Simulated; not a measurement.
# Tc of LuBi (Fm-3m) from its phonons, part 3 of 3

Each step names its level of theory.

So far, log mean phonon energy ħω_log (meV): step 2 (coupling and resistivity: finite displacements, PBEsol) 9.80; step 3 (resistivity: r2SCAN at its own relaxed cell) 10.5.

### Step 4. Electron–phonon run: spin–orbit coupling

Spin–orbit coupling splits bands near the Fermi level of heavy elements; the run uses the base functional.

This step: DFT PBEsol, spin-orbit coupling, plane waves, PAW.

The input, input.yaml:

```yaml
crystal:
  lattice:
    - [0.0, 3.0672109723, 3.0672109723]
    - [3.0672109723, 0.0, 3.0672109723]
    - [3.0672109723, 3.0672109723, 0.0]
  atoms:
    - { symbol: Lu, position: [0.5, 0.5, 0.5] }
    - { symbol: Bi, position: [0.0, 0.0, 0.0] }
kpoints:
  mp_grid: { grid: [6, 6, 6] }
hamiltonian:
  xc: pbesol
  pseudopotentials: { kind: paw_fr }
scf:
  occupations: { method: methfessel_paxton, width: 0.2 }
output:
  eigenvalues: true
magnetization:
  noncollinear: true
  spin_orbit: true
phonons:
  method: dfpt
  qmesh: [2, 2, 2]
  temperatures: { t_max: 1000, t_step: 50 }
  qpath:
    path:
      - [[0.0, 0.0, 0.0], [0.5, 0.0, 0.5], [0.625, 0.25, 0.625]]
      - [[0.375, 0.375, 0.75], [0.0, 0.0, 0.0], [0.5, 0.5, 0.5], [0.5, 0.25, 0.75], [0.5, 0.0, 0.5]]
    npoints: 10
  electrical_resistivity:
    mesh: [12, 12, 12]
    temperatures: [20.0, 50.0, 80.0, 100.0, 150.0, 200.0, 273.0, 300.0, 400.0, 500.0, 600.0, 800.0]
  superconductivity: { mesh: [12, 12, 12], eliashberg_equations: false }
```

The run is started by

```console
$ dft run input.yaml --threads 4 --pin off --max-ram 10240MiB --backend cpu --events-out ev --progress --plain --runs-dir out
```

Numbers of over 12 decimals in the logs are rounded to 6 here.

What it wrote:

```text
[...]
non-collinear run that drives no moment, with spin-orbit: no starting moment large enough to seed its density (crystal.atoms[].spin), no starting occupations that ask for one, no magnetisation constraint and no magnetic field, so the semilocal B_xc is pinned to zero
Crystal: 2 atoms, lattice volume = 57.711 Å³
Basis set: ecut = 420 eV, 1139 PW (Γ), exchange–correlation on 60×60×60 points (8 copies of the dense FFT grid, shifted against one another)
Bands: 48, of which v1, the nominal top of the filled ones, is band 40 counted from 1 (39 counted from 0)
Symmetry: 48 space group operations + 48 with time reversal
k-points: 16 of 216
Projection manifold: j_resolved (fully-relativistic pseudo-atomic orbitals)
[...]
SCF iter   1: F=—  HF=-26913.192623 eV  |F-HF|=—  |Δ(HF+E_count)|=         —  Δρ=4.70e-2  dr2=1.59e0  dr2_m=0.00e0 (ungated)  ethr=3.10e-3  |M|=0.00e0 ∫|m|=0.00e0 μB  |m|>n=0.0e0 m-floor=0.0e0 τ_xc=0.0e0  β_m=0.30  ⟨swp⟩=7.6  Hψ=1945  notcnv=0
[...]
SCF iter  11: F=-26912.639751 eV  HF=-26912.639751 eV  |F-HF|=3.64e-12  |Δ(HF+E_count)|=  7.28e-12  S|Δr|=    0.00e0  Δρ=1.77e-8  dr2=4.34e-14  dr2_m=0.00e0 (ungated)  ethr=1.00e-12  |M|=0.00e0 ∫|m|=0.00e0 μB  |m|>n=0.0e0 m-floor=0.0e0 τ_xc=0.0e0  ⟨swp⟩=6.8  Hψ=2146  notcnv=0
SCF 1 converged in 11 iterations: F = -26912.639751 eV  dr2 = 4.34e-14
[...]
Projection manifold: j_resolved (fully-relativistic pseudo-atomic orbitals)
[...]
SCF iter   4: F=-26912.639751 eV  HF=-26912.639751 eV  |F-HF|=0.00e0  |Δ(HF+E_count)|=  1.46e-11  S|Δr|=    0.00e0  Δρ=1.10e-7  dr2=5.35e-12  dr2_m=0.00e0 (ungated)  ethr=1.00e-12  |M|=0.00e0 ∫|m|=0.00e0 μB  |m|>n=0.0e0 m-floor=0.0e0 τ_xc=0.0e0  ⟨swp⟩=5.1  Hψ=1669  notcnv=0
SCF 2 converged in 4 iterations: F = -26912.639751 eV  dr2 = 5.35e-12
[...]
DFPT response loops at q = (0, 0, 0) (fractional): preconditioner auto → Kerker (q_TF=auto, 2.567 Å⁻¹) (partly filled bands, converged f_vac=0.000); β = 1.00, the filter's whole step (`scf.mixing.beta` (0.30) is not read by the response loops under this deck's `scf.mixing.preconditioner`; to damp them name `kerker` or `kerker_dos`, under which they read `scf.mixing.beta`, and type it under 1.00, their step now; both keys bind the ground state too); Broyden in place of MSR1
[...]
Projection manifold: j_resolved (fully-relativistic pseudo-atomic orbitals)
SCF iter   1: F=—  HF=-26913.192623 eV  |F-HF|=—  |Δ(HF+E_count)|=         —  Δρ=4.70e-2  dr2=1.59e0  dr2_m=0.00e0 (ungated)  ethr=3.10e-3  |M|=0.00e0 ∫|m|=0.00e0 μB  |m|>n=0.0e0 m-floor=0.0e0 τ_xc=0.0e0  β_m=0.30  ⟨swp⟩=7.6  Hψ=1945  notcnv=0
[...]
SCF iter  11: F=-26912.639751 eV  HF=-26912.639751 eV  |F-HF|=3.64e-12  |Δ(HF+E_count)|=  7.28e-12  S|Δr|=    0.00e0  Δρ=1.77e-8  dr2=4.36e-14  dr2_m=0.00e0 (ungated)  ethr=1.00e-12  |M|=0.00e0 ∫|m|=0.00e0 μB  |m|>n=0.0e0 m-floor=0.0e0 τ_xc=0.0e0  ⟨swp⟩=3.0  Hψ=1041  notcnv=0
SCF 3 converged in 11 iterations: F = -26912.639751 eV  dr2 = 4.36e-14
[...]
SCF converged after 11 iterations
[...]
Magnetization: |M| = 0.0000 μB,  M = (+0.0000, +0.0000, +0.0000) μB
Absolute magnetization: 0.0000 μB (∫|m|)
  site 0: m = (+0.0000, +0.0000, +0.0000) μB, |m| = 0.0000 μB  (R = 1.27 Å)
  site 1: m = (+0.0000, +0.0000, +0.0000) μB, |m| = 0.0000 μB  (R = 1.27 Å)
Free energy (F): -26912.639751 eV
[...]
Internal energy: -26912.641018 eV  (E = F + TS)
E sigma→0 (E₀):  -26912.640068 eV
Entropy (-TS):   0.001266 eV (0.633 meV/atom)
Fermi energy:    13.172591 eV
[...]
--- Band table (eV; the first three rows and the last of 16) ---
  k-point 0: bands = [... 36 lower, 14.1690, 14.1690, 14.1690, 14.1690, 14.4003, 14.4003, 14.8777, 14.8777, ... 4 higher]
  k-point 1: bands = [... 36 lower, 12.4525, 12.4525, 13.0861, 13.0861, 14.4504, 14.4504, 14.6854, 14.6854, ... 4 higher]
  k-point 2: bands = [... 36 lower, 11.1727, 11.1727, 11.9746, 11.9746, 14.8466, 14.8466, 15.4415, 15.4415, ... 4 higher]
  k-point 15: bands = [... 36 lower, 10.4813, 10.4813, 11.0933, 11.0933, 14.4412, 14.4412, 15.3705, 15.3705, ... 4 higher]
--- Phonons (Γ-DFPT): 2 representative perturbations + reference (Σ response iterations 9) ---
  ASR residual: 1.914e-5 → 0.000e0 eV/Å²; symmetrization residual: 5.136e-7 eV/Å²
  ASR residual per site (eV/Å²): 2.86e-6 1.91e-5
  Γ frequencies (cm⁻¹): 0.00 0.00 0.00 124.48 124.48 124.48
--- Phonons (arbitrary-q DFPT): 3 irreducible q on the 2×2×2 mesh ---
[...]
interpolated dispersion: 62 rows × 6 modes
[...]
--- Electrical resistivity: potentials and phonons of a 2×2×2 supercell ---
[...]
at the Fermi level of each mesh (of a tensor a third of its trace):
[...]
12×12×12                     0.1827              2.6518    0.1560    0.1691           9.182
          6×6×6                     0.1710              2.1839    0.1405    0.1511           9.896
          3×3×3                     0.6454              1.7389    0.4806    0.6208          10.334
  resistivity on the deck's mesh, µΩ·cm:
[...]
20.00     3.1146e-1              no     3.1146e-1     3.1146e-1     3.1146e-1       4.1297e-1         3.1375e-1
     50.00      2.7056e0              no      2.7056e0      2.7056e0      2.7056e0        2.9917e0          2.5348e0
     80.00      6.0272e0              no      6.0272e0      6.0272e0      6.0272e0        6.2425e0          5.6213e0
    100.00      8.1974e0              no      8.1974e0      8.1974e0      8.1974e0        8.3670e0          7.6428e0
    150.00      1.3350e1              no      1.3350e1      1.3350e1      1.3350e1        1.3478e1          1.2450e1
    200.00      1.8283e1              no      1.8283e1      1.8283e1      1.8283e1        1.8419e1          1.7056e1
    273.00      2.5299e1              no      2.5299e1      2.5299e1      2.5299e1        2.5483e1          2.3606e1
    300.00      2.7859e1              no      2.7859e1      2.7859e1      2.7859e1        2.8069e1          2.5997e1
    400.00      3.7236e1              no      3.7236e1      3.7236e1      3.7236e1        3.7567e1          3.4755e1
    500.00      4.6493e1              no      4.6493e1      4.6493e1      4.6493e1        4.6987e1          4.3400e1
    600.00      5.5680e1              no      5.5680e1      5.5680e1      5.5680e1        5.6381e1          5.1979e1
    800.00      7.3842e1              no      7.3842e1      7.3842e1      7.3842e1        7.5101e1          6.8944e1
[...]
vibrations of 8 cells: unjudged by the run; compare a larger repeat
[...]
--- Superconductivity: potentials and phonons of a 2×2×2 supercell ---
  pairing by harmonic phonons, in the closed forms alone; spin fluctuations are left out
           mesh         λ    ħω_log (meV)  μ* declared at (meV)
       12×12×12    0.1560           9.182               11.435
          6×6×6    0.1405           9.896               11.807
          3×3×3    0.4806          10.334               11.835
  λ by the species' shares of the modes' patterns: Lu 0.0785, Bi 0.0775
[...]
0.08      0.000         0.000             -             -             -             -              -
      0.10      0.000         0.000             -             -             -             -              -
      0.12      0.000         0.000             -             -             -             -              -
      0.13      0.000         0.000             -             -             -             -              -
      0.14      0.000         0.000             -             -             -             -              -
      0.16          -             -             -             -             -             -              -
      0.20          -             -             -             -             -             -              -
[...]
vibrations of 8 cells: unjudged by the run; compare a larger repeat
[...]
```

Run time: 5.3 min. Hardware: 4 threads of Arm Neoverse V2, shared host; peak memory 7.9 GiB; 20 min of CPU time.

Numbers from this step:

| Quantity | Value |
| --- | --- |
| volume per atom | 28.86 Å³ |
| zero point energy | 0.03198 eV/cell |
| highest frequency, solved or plainly interpolated | 125.3 cm⁻¹ |
| Debye temperature (second moment) | 170 K |
| resistivity at 300 K | 27.86 μΩ cm |
| coupling constant λ | 0.156 |
| density of states at the Fermi level | 0.1827 states/eV a spin and cell |
| log mean phonon energy ħω_log | 9.182 meV |
| transport coupling constant λ_tr | 0.1691, 0.1691, 0.1691 (xx, yy, zz) |
| Drude plasma energy | 2.652, 2.652, 2.652 eV (xx, yy, zz) |
| resistivity times mean free path | 47.93, 47.93, 47.93 × 10⁻¹⁶ Ω m² (xx, yy, zz) |
| second-moment phonon energy ħω₂ | 11.44 meV |
| coupling λ by branch | 0.0246, 0.0232, 0.0231, 0.0292, 0.0317, 0.0242 (branches by rank of frequency) |

An empty cell: under 1 mK by a formula, or no transition down to the floor of the Eliashberg search. Transition temperatures:

```tsv
μ*	McMillan Tc (K)	Allen–Dynes Tc (K)
0.08	-	-
0.1	-	-
0.12	-	-
0.13	-	-
0.14	-	-
0.16	-	-
0.2	-	-
```

Table of Eliashberg function α²F by phonon energy; read off at these points:

```tsv
phonon energy (meV)	α²F	α²F tr
0.50	0	0
1.00	1.0e-4	0
1.50	6.9e-4	2.7e-4
2.00	0.0019	0.00108
2.50	0.00425	0.00354
3.00	0.00547	0.00496
3.50	0.00813	0.00794
4.00	0.0134	0.0152
4.50	0.0385	0.0462
4.85	0.0947	0.101
5.00	0.0705	0.0748
5.50	0.0420	0.0463
6.00	0.0317	0.0350
6.50	0.0268	0.0301
7.00	0.0228	0.0257
7.50	0.0204	0.0227
8.00	0.0185	0.0198
8.50	0.0170	0.0173
9.00	0.0160	0.0156
9.50	0.0154	0.0144
10.00	0.0155	0.0139
10.50	0.0178	0.0158
11.00	0.0279	0.0245
11.50	0.00499	0.00421
12.00	0.00444	0.00421
12.50	0.0309	0.0327
13.00	0.0423	0.0431
13.50	0.0926	0.0985
14.00	0.174	0.171
14.50	0.420	0.498
14.90	0.614	0.761
15.00	0.534	0.593
15.50	0.0312	0.0303
```

The Eliashberg function α²F by phonon energy; read off at these points:

```tsv
phonon energy (meV)	α²F	Lu	Bi
0.50	0	0	0
1.00	1.0e-4	0	6.5e-5
1.50	6.9e-4	3.5e-4	3.5e-4
2.00	0.0019	9.0e-4	0.001
2.50	0.00425	0.00203	0.00223
3.00	0.00547	0.00259	0.00288
3.50	0.00813	0.00392	0.00421
4.00	0.0134	0.00653	0.00682
4.50	0.0385	0.0194	0.0190
4.85	0.0947	0.0491	0.0456
5.00	0.0705	0.0365	0.0340
5.50	0.0420	0.0217	0.0203
6.00	0.0317	0.0164	0.0154
6.50	0.0268	0.0138	0.0130
7.00	0.0228	0.0117	0.0111
7.50	0.0204	0.0104	0.00997
8.00	0.0185	0.00939	0.00906
8.50	0.0170	0.00852	0.00842
9.00	0.0160	0.00791	0.0081
9.50	0.0154	0.00751	0.0079
10.00	0.0155	0.00740	0.00810
10.50	0.0178	0.00844	0.00925
11.00	0.0279	0.0134	0.0146
11.50	0.00499	0.00118	0.00381
12.00	0.00444	0.00178	0.00277
12.50	0.0309	0.0141	0.0167
13.00	0.0423	0.0198	0.0225
13.50	0.0926	0.0455	0.0471
14.00	0.174	0.0878	0.0867
14.50	0.420	0.214	0.206
14.90	0.614	0.312	0.302
15.00	0.534	0.271	0.263
15.50	0.0312	0.0147	0.0166
```

The coupling constant from the curve is λ = 0.16; modes below 13.4 meV give half. The most distinct maxima of the Eliashberg function α²F (α²F) lie at 4.85 and 14.90 meV, the highest at 14.9 meV.

### Step 5. What came out

* meshes: q 2×2×2, k 6×6×6, scattering 12×12×12
* coupling constant λ: 0.156
* log mean phonon energy ħω_log: 9.18 meV

What this shows: In the last run (PBEsol, spin–orbit coupling, q 2×2×2, k 6×6×6, scattering 12×12×12), with λ = 0.16 and ħω_log = 9.18 meV, Tc at μ* = 0.13 is under 1 mK by the formulas. In that run Allen and Dynes's formula gives no transition above 0.05 K at μ* = 0.10 or more. By the run's own test λ is not converged in the fine mesh: it moves by 10 % between the two finest. The run's transport test calls it not converged in the mesh; ρ(300 K) moves by 35 % in the component that moves most. These meshes are coarse. Over the runs, λ takes the values 0.121, 0.0938 and 0.156, in the order shown. μ* is a typed number, phonons are harmonic, and spin fluctuations are left out; with λ this near or under μ*(1 + 0.62 λ), the formulas give Tc only to its order of magnitude, or none.

[Logs are printed without paths, hosts, clocks, repeated set-up lines and the standing remarks that a program may print on its own settings, such as how far it seeks lower states.]

[Hosts, paths, dates, database ids (printed as entryN), source tags and the programs' standing remarks are cut or masked in the printed files.]
